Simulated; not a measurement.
**SrO (Fm-3m): P_Sr, q = +2**

How does the lattice of SrO (Fm-3m) respond to P_Sr at charge +2, and which states lie at the filling edge? The model is a cell of 54 host atoms with 1 Sr taken out and 1 P put in.

Calculated with an electronic-structure code; plane-wave PAW DFT, r2SCAN; relaxation and single points of a defect supercell at fixed charge in a uniform background.

### Step 1. Set-up

The cell holds 54 atoms: 26 Sr, 27 O and 1 P. Its edges and angles: a = 10.947 Å, b = 10.947 Å, c = 10.947 Å, α = 60.0°, β = 60.0°, γ = 60.0°. It derives from SrO (space group Fm-3m). Nearest the centre at fractional (0.500, 0.500, 0.500): P27 at 0.00 Å, O30 at 2.58 Å, O36 at 2.58 Å, O52 at 2.58 Å, O48 at 2.58 Å, O46 at 2.58 Å, O34 at 2.58 Å, Sr11 at 3.65 Å. The cell carries charge +2.

Coordinates:

```xyz
54
Lattice="0.0000 7.7404 7.7404 7.7404 0.0000 7.7404 7.7404 7.7404 0.0000" Properties=species:S:1:pos:R:3 pbc="T T T"
Sr    2.5801    2.5801    2.5801
O     0.0000    0.0000    0.0000
Sr    5.1603    5.1603    2.5801
O     2.5801    2.5801    0.0000
Sr    7.7404    7.7404    2.5801
O     5.1603    5.1603    0.0000
Sr    5.1603    2.5801    5.1603
O     2.5801    0.0000    2.5801
Sr    7.7404    5.1603    5.1603
O     5.1603    2.5801    2.5801
Sr   10.3205    7.7404    5.1603
O     7.7404    5.1603    2.5801
Sr    7.7404    2.5801    7.7404
O     5.1603    0.0000    5.1603
Sr   10.3205    5.1603    7.7404
O     7.7404    2.5801    5.1603
Sr   12.9007    7.7404    7.7404
O    10.3205    5.1603    5.1603
Sr    2.5801    5.1603    5.1603
O     0.0000    2.5801    2.5801
Sr    5.1603    7.7404    5.1603
O     2.5801    5.1603    2.5801
Sr    7.7404   10.3205    5.1603
O     5.1603    7.7404    2.5801
Sr    5.1603    5.1603    7.7404
O     2.5801    2.5801    5.1603
P     7.7404    7.7404    7.7404
O     5.1603    5.1603    5.1603
Sr   10.3205   10.3205    7.7404
O     7.7404    7.7404    5.1603
Sr    7.7404    5.1603   10.3205
O     5.1603    2.5801    7.7404
Sr   10.3205    7.7404   10.3205
O     7.7404    5.1603    7.7404
Sr   12.9007   10.3205   10.3205
O    10.3205    7.7404    7.7404
Sr    2.5801    7.7404    7.7404
O     0.0000    5.1603    5.1603
Sr    5.1603   10.3205    7.7404
O     2.5801    7.7404    5.1603
Sr    7.7404   12.9007    7.7404
O     5.1603   10.3205    5.1603
Sr    5.1603    7.7404   10.3205
O     2.5801    5.1603    7.7404
Sr    7.7404   10.3205   10.3205
O     5.1603    7.7404    7.7404
Sr   10.3205   12.9007   10.3205
O     7.7404   10.3205    7.7404
Sr    7.7404    7.7404   12.9007
O     5.1603    5.1603   10.3205
Sr   10.3205   10.3205   12.9007
O     7.7404    7.7404   10.3205
Sr   12.9007   12.9007   12.9007
O    10.3205   10.3205   10.3205
```

The host's dielectric constants go in as inputs: 3.86 for the electrons alone, 21.43 with the ions, computed on the host (DFPT, PBEsol, on the r2SCAN cell), and a cell off the functional's own equilibrium shifts the ionic part.

The cell's shortest repeat is 10.9 Å.

The total moment is held at 1 μB.

### Step 2. Relaxation, r2SCAN

Each atom starts 0.05 Å or so off its site in a random direction: a symmetric start keeps its symmetry, and would miss off-centre moves and Jahn–Teller distortions. Forces are taken at one point at (¼, ¼, ¼). The cell holds 2 electrons fewer than the neutral one, with a uniform background that keeps it neutral on the whole. The electron count is odd, so at least one spin is unpaired; this run locks the moment at 1 μB.

qp2_M1.relax/input.yaml reads:

```yaml
crystal:
  lattice:
    - [0.0, 2.58013597, 2.58013597]
    - [2.58013597, 0.0, 2.58013597]
    - [2.58013597, 2.58013597, 0.0]
  atoms:
    - { symbol: Sr, position: [0.5, 0.5, 0.5] }
    - { symbol: O, position: [0.0, 0.0, 0.0] }
  supercell: [3, 3, 3]
  defects: [{ substitution: { at: 26, symbol: P } }]
total_charge: 2
basis:
  ecutwfc: 500
  xc_grid: 2
hamiltonian:
  xc: r2scan
  pseudopotentials: { kind: paw, paw: { folder: soft_1 } }
kpoints:
  mp_grid: { grid: [1, 1, 1], shift: [0.25, 0.25, 0.25] }
magnetization:
  spin_polarized: true
  initial_magnetization: 1
  spin_locking: { lock_magnetization: hard }
scf:
  occupations: { method: fixed }
  max_iter: 80
output:
  forces: true
  charged_corrections: { epsilon: 3.86, static_epsilon: 21.43 }
relax:
  f_tol: 0.02
  max_steps: 80
  random_displacement: { amplitude: 0.05, seed: 1221 }
checkpoint:
  write: "../qp2_M1.relax.run"
  compress: false
  write_wavefunctions: true
  write_every: 100000
```

The run is started by

```sh
$ dft run input.yaml --threads 4 --pin off --max-ram 15073MiB --backend cpu --events-out ev --progress --plain --runs-dir out
```

Numbers of over 12 decimals in the logs are rounded to 6 here.

Log:

```text
[... repeated set-up lines and file paths are left out, and long positions are rounded to six places ...]
Warning: This run holds its total moment fixed (magnetization.spin_locking.lock_magnetization: hard) and mixes its density by anderson or broyden (scf.mixing.algorithm, typed or taken by auto). [...]
Engine: dft, aarch64-unknown-linux-gnu
Pseudopotentials: kind: paw
Pseudopotential: Sr, paw, valence charge 10, recommended cutoff 500 eV (meta_gga), soft_1/Sr.paw
Pseudopotential: O, paw, valence charge 6, recommended cutoff 500 eV (meta_gga), soft_1/O.paw
Pseudopotential: P, paw, valence charge 5, recommended cutoff 500 eV (meta_gga), soft_1/P.paw
Functional definition: r2SCAN
  parameter k0 = 0.174
  parameter k1 = 0.065
  parameter a1 = 4.9479
  exchange = r2scan_x(k0 = k0, k1 = k1, a1 = a1)
  correlation = r2scan_c
Crystal: 54 atoms, lattice volume = 927.516 Å³
Basis set: ecut = 500 eV, 23505 PW (Γ), exchange–correlation on 160×160×160 points (8 copies of the dense FFT grid, shifted against one another)
Bands: 267, of which v1, the nominal top of the filled ones, is band 213 counted from 1 (212 counted from 0)
Symmetry: 1 space group operations
k-points: 1
Non-local potential: Sr, projectors of the file, l = 0: 3, l = 1: 2, l = 2: 2
Non-local potential: O, projectors of the file, l = 0: 2, l = 1: 2, l = 2: 1
Non-local potential: P, projectors of the file, l = 0: 2, l = 1: 2, l = 2: 1
PAW form: soft (Blöchl's): semilocal exchange-correlation on the pseudo side does not see the compensation charge
PAW frozen core: Sr, regenerated for the run's functional (the file was generated under x = pbe(κ = 0.804, μ = 0.219515), c = pbe(β = 0.066725))
PAW frozen core: O, regenerated for the run's functional (the file was generated under x = pbe(κ = 0.804, μ = 0.219515), c = pbe(β = 0.066725))
PAW frozen core: P, regenerated for the run's functional (the file was generated under x = pbe(κ = 0.804, μ = 0.219515), c = pbe(β = 0.066725))
PAW one-centre angular grid: Sr, 302 points (default); XC on 160 Gauss nodes
PAW one-centre angular grid: O, 302 points (default); XC on 160 Gauss nodes
PAW one-centre angular grid: P, 302 points (default); XC on 160 Gauss nodes
Initial density: superposition of atomic densities (chi_scale 0.1, normalization cell, long waves kept (reshape's long-wave potential 0.27 eV rms))
Starting moments: Σ|m| = 1 μB on 54 of 54 sites
Initial wavefunctions: pseudopotential atomic-orbital guess
Functional: x = r2scan, c = r2scan; τ floored in thin density (d = 2e-4 eV/Å³)
SCF iter   1: F=—  HF=-108655.281926 eV  |F-HF|=—  |Δ(HF+E_count)|=         —  Δρ=3.81e-2 (↑3.52e-2 ↓3.81e-2)  dr2=8.08e1  dr2_τ=5.69e-1  dr2_m=8.78e-2  M=1.000 μB ∫|m|=1.081 μB  β_m=1.20  ethr=3.10e-3  ⟨swp⟩=12.0  Hψ=2544  notcnv=0  defer=108
preconditioner: auto → Resta (q_TF=auto, 2.396 Å⁻¹)  ε∞=3.2  [insulator: Δε(μ)=0.680 eV  Ē_g=16.029 eV  n_scr=180 (ndim 8)  ℏωp=23.5 eV  f_vac=0.000  ε∞_Penn≈3.2]
spin=Collinear: Resta preconditioning applied to the charge; magnetization (m = ρ↑ − ρ↓) channel mixes plain (no charge-response kernel on spin).
SCF iter   2: F=—  HF=-108645.215244 eV  |F-HF|=—  |Δ(HF+E_count)|=    1.01e1  Δρ=1.84e-2 (↑1.84e-2 ↓1.84e-2)  dr2=2.56e1  dr2_τ=1.55e-1  dr2_m=7.85e-3  M=1.000 μB ∫|m|=1.156 μB  β_m=1.20  ethr=3.10e-3  ⟨swp⟩=6.0  Hψ=1159  notcnv=0  defer=99  κ⁻¹=1.0e0(r=1)
SCF iter   3: F=—  HF=-108641.919294 eV  |F-HF|=—  |Δ(HF+E_count)|=    3.30e0  Δρ=1.24e-2 (↑1.03e-2 ↓1.24e-2)  dr2=4.44e0  dr2_τ=7.42e-2  dr2_m=2.17e-1  M=1.000 μB ∫|m|=1.456 μB  β_m=1.20  ethr=3.10e-3  ⟨swp⟩=4.0  Hψ=750  notcnv=0  defer=102  κ⁻¹=1.8e-1(r=2)
SCF iter   4: F=—  HF=-108642.585123 eV  |F-HF|=—  |Δ(HF+E_count)|=   6.66e-1  Δρ=7.50e-3 (↑6.92e-3 ↓7.50e-3)  dr2=1.96e0  dr2_τ=2.09e-2  dr2_m=4.29e-2  M=1.000 μB ∫|m|=1.415 μB  β_m=1.20  ethr=1.05e-3  ⟨swp⟩=2.5  Hψ=840  notcnv=0  defer=104  κ⁻¹=5.1e-2(r=3)
SCF iter   5: F=—  HF=-108642.807389 eV  |F-HF|=—  |Δ(HF+E_count)|=   2.22e-1  Δρ=5.07e-3 (↑4.49e-3 ↓5.07e-3)  dr2=9.41e-1  dr2_τ=7.52e-3  dr2_m=9.28e-3  M=1.000 μB ∫|m|=1.349 μB  β_m=1.20  ethr=4.60e-4  ⟨swp⟩=2.0  Hψ=572  notcnv=0  defer=105  κ⁻¹=7.3e-3(r=4)
SCF iter   6: F=—  HF=-108642.942493 eV  |F-HF|=—  |Δ(HF+E_count)|=   1.35e-1  Δρ=8.07e-3 (↑2.14e-3 ↓8.07e-3)  dr2=8.71e-1  dr2_τ=1.88e-2  dr2_m=1.40e-1  M=1.000 μB ∫|m|=1.334 μB  β_m=1.20  ethr=2.21e-4  ⟨swp⟩=2.5  Hψ=818  notcnv=0  defer=105  κ⁻¹=4.7e-3(r=5)
SCF iter   7: F=—  HF=-108642.943470 eV  |F-HF|=—  |Δ(HF+E_count)|=   9.78e-4  Δρ=3.79e-3 (↑1.47e-3 ↓3.79e-3)  dr2=2.31e-1  dr2_τ=4.04e-3  dr2_m=2.53e-2  M=1.000 μB ∫|m|=1.277 μB  β_m=1.20  ethr=2.05e-4  ⟨swp⟩=2.0  Hψ=481  notcnv=0  defer=102  κ⁻¹=1.7e-3(r=6)
SCF iter   8: F=—  HF=-108642.947670 eV  |F-HF|=—  |Δ(HF+E_count)|=   4.20e-3  Δρ=1.04e-3 (↑1.01e-3 ↓1.04e-3)  dr2=2.40e-2  dr2_τ=5.12e-4  dr2_m=5.48e-4  M=1.000 μB ∫|m|=1.258 μB  β_m=1.20  ethr=5.44e-5  ⟨swp⟩=2.0  Hψ=505  notcnv=0  defer=105  κ⁻¹=5.4e-4(r=7)
SCF iter   9: F=—  HF=-108642.954833 eV  |F-HF|=—  |Δ(HF+E_count)|=   7.16e-3  Δρ=8.97e-4 (↑6.22e-4 ↓8.97e-4)  dr2=1.41e-2  dr2_τ=2.87e-4  dr2_m=9.00e-4  M=1.000 μB ∫|m|=1.256 μB  β_m=1.20  ethr=5.65e-6  ⟨swp⟩=2.5  Hψ=661  notcnv=0  defer=105  κ⁻¹=1.9e-4(r=8)
SCF iter  10: F=—  HF=-108642.957295 eV  |F-HF|=—  |Δ(HF+E_count)|=   2.46e-3  Δρ=9.51e-4 (↑3.85e-4 ↓9.51e-4)  dr2=1.36e-2  dr2_τ=2.57e-4  dr2_m=1.58e-3  M=1.000 μB ∫|m|=1.255 μB  β_m=1.20  ethr=3.31e-6  ⟨swp⟩=2.0  Hψ=685  notcnv=0  defer=104  κ⁻¹=2.1e-4(r=8)
SCF iter  11: F=—  HF=-108642.958412 eV  |F-HF|=—  |Δ(HF+E_count)|=   1.12e-3  Δρ=5.70e-4 (↑1.63e-4 ↓5.70e-4)  dr2=4.31e-3  dr2_τ=8.70e-5  dr2_m=6.39e-4  M=1.000 μB ∫|m|=1.251 μB  β_m=1.20  ethr=3.19e-6  ⟨swp⟩=2.0  Hψ=505  notcnv=0  defer=104  κ⁻¹=2.8e-4(r=8)
SCF iter  12: F=—  HF=-108642.960276 eV  |F-HF|=—  |Δ(HF+E_count)|=   1.86e-3  Δρ=2.82e-4 (↑1.08e-4 ↓2.82e-4)  dr2=1.06e-3  dr2_τ=1.92e-5  dr2_m=1.32e-4  M=1.000 μB ∫|m|=1.249 μB  β_m=1.20  ethr=1.01e-6  ⟨swp⟩=2.0  Hψ=673  notcnv=0  defer=102  κ⁻¹=9.1e-5(r=8)
SCF iter  13: F=—  HF=-108642.960308 eV  |F-HF|=—  |Δ(HF+E_count)|=   3.21e-5  Δρ=1.39e-4 (↑8.94e-5 ↓1.39e-4)  dr2=2.16e-4  dr2_τ=2.82e-6  dr2_m=1.15e-5  M=1.000 μB ∫|m|=1.248 μB  β_m=1.20  ethr=2.48e-7  ⟨swp⟩=1.5  Hψ=543  notcnv=0  defer=102  κ⁻¹=3.1e-5(r=8)
SCF iter  14: F=—  HF=-108642.960361 eV  |F-HF|=—  |Δ(HF+E_count)|=   5.32e-5  Δρ=1.29e-4 (↑7.52e-5 ↓1.29e-4)  dr2=1.73e-4  dr2_τ=1.69e-6  dr2_m=1.01e-5  M=1.000 μB ∫|m|=1.247 μB  β_m=1.20  ethr=5.08e-8  ⟨swp⟩=2.0  Hψ=685  notcnv=0  defer=102  κ⁻¹=2.2e-5(r=8)
[...]
SCF iter   3: F=—  HF=-108649.382321 eV  |F-HF|=—  |Δ(HF+E_count)|=   7.17e-5  Δρ=1.06e-4 (↑1.06e-4 ↓1.06e-4)  dr2=3.25e-4  dr2_τ=4.69e-6  dr2_m=2.70e-7  M=1.000 μB ∫|m|=1.139 μB  β_m=1.20  ethr=2.02e-7  ⟨swp⟩=2.5  Hψ=605  notcnv=0  defer=105  κ⁻¹=2.5e-2(r=2)
SCF iter   4: F=—  HF=-108649.382338 eV  |F-HF|=—  |Δ(HF+E_count)|=   1.61e-5  Δρ=3.28e-5 (↑3.28e-5 ↓3.14e-5)  dr2=2.55e-5  dr2_τ=6.96e-7  dr2_m=3.97e-7  M=1.000 μB ∫|m|=1.139 μB  β_m=1.20  ethr=7.64e-8  ⟨swp⟩=2.5  Hψ=890  notcnv=0  defer=105  κ⁻¹=2.7e-3(r=3)
SCF iter   5: F=—  HF=-108649.384037 eV  |F-HF|=—  |Δ(HF+E_count)|=   1.70e-3  Δρ=2.03e-5 (↑2.02e-5 ↓2.03e-5)  dr2=1.17e-5  dr2_τ=1.60e-7  dr2_m=2.34e-8  M=1.000 μB ∫|m|=1.139 μB  β_m=1.20  ethr=6.00e-9  ⟨swp⟩=2.0  Hψ=860  notcnv=0  defer=105  κ⁻¹=6.2e-4(r=4)
SCF iter   6: F=—  HF=-108649.384039 eV  |F-HF|=—  |Δ(HF+E_count)|=   2.41e-6  Δρ=7.16e-6 (↑7.14e-6 ↓7.16e-6)  dr2=1.54e-6  dr2_τ=2.67e-8  dr2_m=2.83e-8  M=1.000 μB ∫|m|=1.139 μB  β_m=1.20  ethr=2.76e-9  ⟨swp⟩=2.0  Hψ=811  notcnv=0  defer=105  κ⁻¹=1.3e-4(r=5)
SCF iter   7: F=—  HF=-108649.384040 eV  |F-HF|=—  |Δ(HF+E_count)|=   5.60e-7  Δρ=3.67e-6 (↑3.66e-6 ↓3.67e-6)  dr2=2.73e-7  dr2_τ=7.02e-9  dr2_m=2.45e-9  M=1.000 μB ∫|m|=1.139 μB  β_m=1.20  ethr=3.62e-10  ⟨swp⟩=2.5  Hψ=862  notcnv=0  defer=105  κ⁻¹=3.2e-5(r=6)
SCF iter   8: F=-108649.384040 eV  HF=-108649.384040 eV  |F-HF|=2.81e-8  |Δ(HF+E_count)|=   1.27e-7  Δρ=2.21e-6 (↑2.18e-6 ↓2.21e-6)  dr2=8.18e-8  dr2_τ=2.45e-9  dr2_m=4.60e-10  M=1.000 μB ∫|m|=1.139 μB  ethr=2.35e-11  ⟨swp⟩=5.0  Hψ=1557  notcnv=0
SCF 11 converged in 8 iterations: F = -108649.384040 eV  dr2 = 8.18e-8
relax step  11: F+E_penalty+E_count = -108649.38404015 eV  Δ(F+E_penalty+E_count) = -2.024e-3 eV  max|allowed force component| = 1.650e-2 eV/Å  Δτ_max = 0.0107 Å  (8 SCF iters, accepted)
NSCF: frozen V_eff on 1 k-points
the band table was solved once a step of the walk had ended and its energy, with any forces and stress, was formed, with the checks that follow a solve (2895 applications of the Hamiltonian). They found nothing against the state; [...]
iter 1 solved again at ethr=1.94e-11 eV; its pass at ethr=3.10e-3 eV (dr2=8.23e-8 eV) is discarded
SCF iter   1: F=—  HF=-108649.384040 eV  |F-HF|=—  |Δ(HF+E_count)|=         —  Δρ=2.21e-6 (↑2.18e-6 ↓2.21e-6)  dr2=8.20e-8  dr2_τ=2.45e-9  dr2_m=4.64e-10  M=1.000 μB ∫|m|=1.139 μB  β_m=1.20  ethr=1.94e-11  ⟨swp⟩=1.0  Hψ=1490  notcnv=0
SCF iter   2: F=-108649.384040 eV  HF=-108649.384040 eV  |F-HF|=2.04e-8  |Δ(HF+E_count)|=   1.52e-8  Δρ=1.60e-6 (↑1.59e-6 ↓1.60e-6)  dr2=4.56e-8  dr2_τ=1.16e-9  dr2_m=2.81e-11  M=1.000 μB ∫|m|=1.139 μB  ethr=1.93e-11  ⟨swp⟩=3.5  Hψ=1261  notcnv=0
SCF 12 converged in 2 iterations: F = -108649.384040 eV  dr2 = 4.56e-8
NSCF: frozen V_eff on 1 k-points
the band table was solved once a step of the walk had ended and its energy, with any forces and stress, was formed, with the checks that follow a solve (1914 applications of the Hamiltonian). They found nothing against the state; [...]
SCF converged after 2 iterations
Stability not checked: this state was not tested for a lower state beside it, because the mixer in use, unlike msr1, does not test its closes by its own steps (another_mixer; see scf.mixing.algorithm and scf.lower_state_search)
Magnetization: 1.0000 μB (213.0000 up, 212.0000 down)
Absolute magnetization: 1.1438 μB (∫|ρ↑−ρ↓|, with the PAW one-centre terms)
Spin contamination: 0.0048 ħ² per cell (⟨S²⟩ above its minimum at these occupations)
Per-site moments (μB) at R_I (Å): [(2.3293274718042613e-6, 1.063343), (0.00433232, 1.005427), (-6.185078749175325e-6, 1.063260), [... 51 left out ...]
Free energy (F): -108649.384040 eV
Harris-Foulkes:  -108649.384040 eV  (|F-HF|=2.04e-8)
Internal energy: -108649.384040 eV  (E = F + TS)
E sigma→0 (E₀):  -108649.384040 eV
Fermi energy:    7.802949 (↑ 7.802949, ↓ 7.423730) eV
--- Per-component energies (eV) ---
  E_band       = -1945.792170
  E_kinetic    = 10765.587765
  E_local      = -24045.832957  (includes V_loc(G=0)·N_el)
  E_nonlocal   = 7464.197705
  E_hartree    = 6553.382909
  E_xc         = -6312.265756
  E_vxc        = -7316.860425  (∫ρ·V_xc dr)
  E_paw        = -75513.287722  (= ΣΔE_a)
  E_vpaw       = -2340.776732  (= ΣTr[D̂ρ^β])
  E_aug_tail   = 0.007208  (compensation charges beyond the density's cutoff)
  E_vtau       = 421.118138  (kinetic-family band-sum trace: ∫τ·v_τ [+ j·A + Jᵃ·Aᵃ] dr)
  E_ewald      = -27556.422998
  E_core_change = -4.750194  (= ΣΔE_core)
  E_smearing   = -0.000000  (= −TS)
  E_closure    = 0.000000  (closes the sum)
  E_deformation_potential = 36.524111  (in the stress; not in F)
  Σ components = -108649.384040   (vs F -108649.384040, Δ=0.00e0)
--- Forces (eV/Å), atoms counted from 1 ---
  atom   1  Sr     0.00146314     0.00058240    -0.00022631
  atom   2  O     -0.00175061     0.00047811     0.00050472
  [... 6 atoms left out ...]
  atom   9  Sr     0.00290911     0.00347233     0.01266906
  [... 1 atom left out ...]
  atom  11  Sr    -0.00458183    -0.00347266     0.01239579
  [... 3 atoms left out ...]
  atom  15  Sr    -0.00602792     0.00515762     0.00619288
  [... 11 atoms left out ...]
  atom  27  P     -0.00825983     0.00965038    -0.01207530
  [... 2 atoms left out ...]
  atom  30  O     -0.00262158     0.00337281    -0.00926680
  [... 3 atoms left out ...]
  atom  34  O      0.00517974    -0.00581471     0.00340067
  [... 1 atom left out ...]
  atom  36  O      0.00312726    -0.00495630     0.00445209
  [... 9 atoms left out ...]
  atom  46  O     -0.01144528     0.00331630    -0.00306680
  [... 1 atom left out ...]
  atom  48  O     -0.00303784     0.01074457    -0.00341995
  [... 3 atoms left out ...]
  atom  52  O      0.00357596    -0.00329506     0.00787219
  [... 2 atoms left out ...]
  max |Σ_I F_I| component: 3.71e-3 eV/Å
--- Charged-cell corrections in eV (Makov–Payne, q = +2.000 e, ε = 21.430) ---
  F (periodic)     = -108649.384040  (uncorrected; the corrections below are reported, never added to it)
  E_corr1          = +0.398008  (monopole, q²α_M/2εL)
  F Makov-Payne    = -108648.986032  (F + E_corr1; no measured alignment; for a localised charge, not one spread in a band: unchecked)
  no potential alignment in this run, which stands beside a crystal: run the host's input off dft write-host-input, and read the two finished runs by dft place-levels (neither reads a slab, a wire or a sheet, whose cell leaves a vacuum)
--- Band table (eV) ---
  k-point 0 ↑: bands = ["-26.1866", "-26.1361", "-26.1338", "-26.0673", [... 259 left out ...] "15.3708", "15.4893", "15.5906", "15.6447"]
  k-point 0 ↓: bands = ["-26.1859", "-26.1354", "-26.1331", "-26.0656", [... 259 left out ...] "15.3829", "15.5065", "15.6007", "15.6556"]
--- Relaxed structure (11 steps of the walk, 11 accepted, 0 SCFs on fresh bases) ---
  F+E_penalty+E_count = -108649.38404015 eV   max|allowed force component| = 1.650e-2 eV/Å
  atoms:
    - { symbol: Sr, position: [0.164900, 0.169492, 0.166146] }
    - { symbol: O, position: [0.003753, -0.013436, 0.005104] }
    [... 6 atoms left out ...]
    - { symbol: Sr, position: [0.164763, 0.492469, 0.509717] }
    [... 1 atom left out ...]
    - { symbol: Sr, position: [0.164781, 0.492515, 0.833587] }
    [... 3 atoms left out ...]
    - { symbol: Sr, position: [0.150406, 0.850272, 0.499920] }
    [... 11 atoms left out ...]
    - { symbol: P, position: [0.474493, 0.574633, 0.475707] }
    [... 2 atoms left out ...]
    - { symbol: O, position: [0.316422, 0.322190, 0.680942] }
    [... 3 atoms left out ...]
    - { symbol: O, position: [0.375894, 0.636769, 0.377106] }
    [... 1 atom left out ...]
    - { symbol: O, position: [0.375826, 0.636741, 0.610802] }
    [... 9 atoms left out ...]
    - { symbol: O, position: [0.679634, 0.322234, 0.317724] }
    [... 1 atom left out ...]
    - { symbol: O, position: [0.679646, 0.322232, 0.680911] }
    [... 3 atoms left out ...]
    - { symbol: O, position: [0.609539, 0.636774, 0.377070] }
    [... 2 atoms left out ...]
```

Elapsed: 9.5 min, on 4 threads of Arm Neoverse V1, shared host; peak memory 3.8 GiB.

Relaxation path:

```tsv
step	energy less that of the first step (eV)	largest force component (eV/Å)
1	0.0000	1.2246
2	-1.0546	1.1940
3	-2.2227	1.9633
4	-3.1731	1.8777
5	-3.9221	1.7859
6	-4.7764	1.7158
7	-5.6228	0.9909
8	-6.1325	1.2726
9	-6.3807	0.5918
10	-6.4215	0.0690
11	-6.4235	0.0165
```

The atoms that moved most (Å, from the sites as typed, ahead of the random displacement, the mean shift of all atoms taken out):

```tsv
atom	dx	dy	dz	length
O34	0.104	0.668	0.104	0.684
O36	-0.668	-0.104	0.104	0.684
O52	0.104	-0.104	-0.667	0.683
P27	0.386	-0.386	0.387	0.669
O30	0.021	-0.021	-0.211	0.213
O46	-0.210	-0.021	0.021	0.212
O48	0.021	0.210	0.021	0.212
Sr33	0.127	-0.011	0.127	0.180
```

The largest force component ends at 0.0165 eV/Å, within the tolerance of 0.02 eV/Å. The energy fell by 6.42 eV, counted from the randomly displaced start.

Neighbours of P27 at the end:

```tsv
atom	distance (Å)
O52	1.578
O34	1.578
O36	1.578
O48	3.218
O46	3.218
O30	3.219
Sr15	3.304
Sr31	3.304
Sr33	3.304
```

Among the atoms that came to bonding distance: O34–P27 1.58 Å (from 2.58); O36–P27 1.58 Å (from 2.58); O52–P27 1.58 Å (from 2.58).

(Continued in part 2 of 2.)

[Logs are printed without paths, hosts, clocks, repeated set-up lines and the standing remarks that a program may print on its own settings, such as how far it seeks lower states.]

[Hosts, paths, dates, database ids (printed as entryN), source tags and the programs' standing remarks are cut or masked in the printed files.]

[A defect's name tells the site on which it was built; relaxed atoms can leave that site.]

[For some hosts the program warned that the k-mesh of the response run may be too coarse for force constants and the static dielectric constant; such warnings are not shown here.]
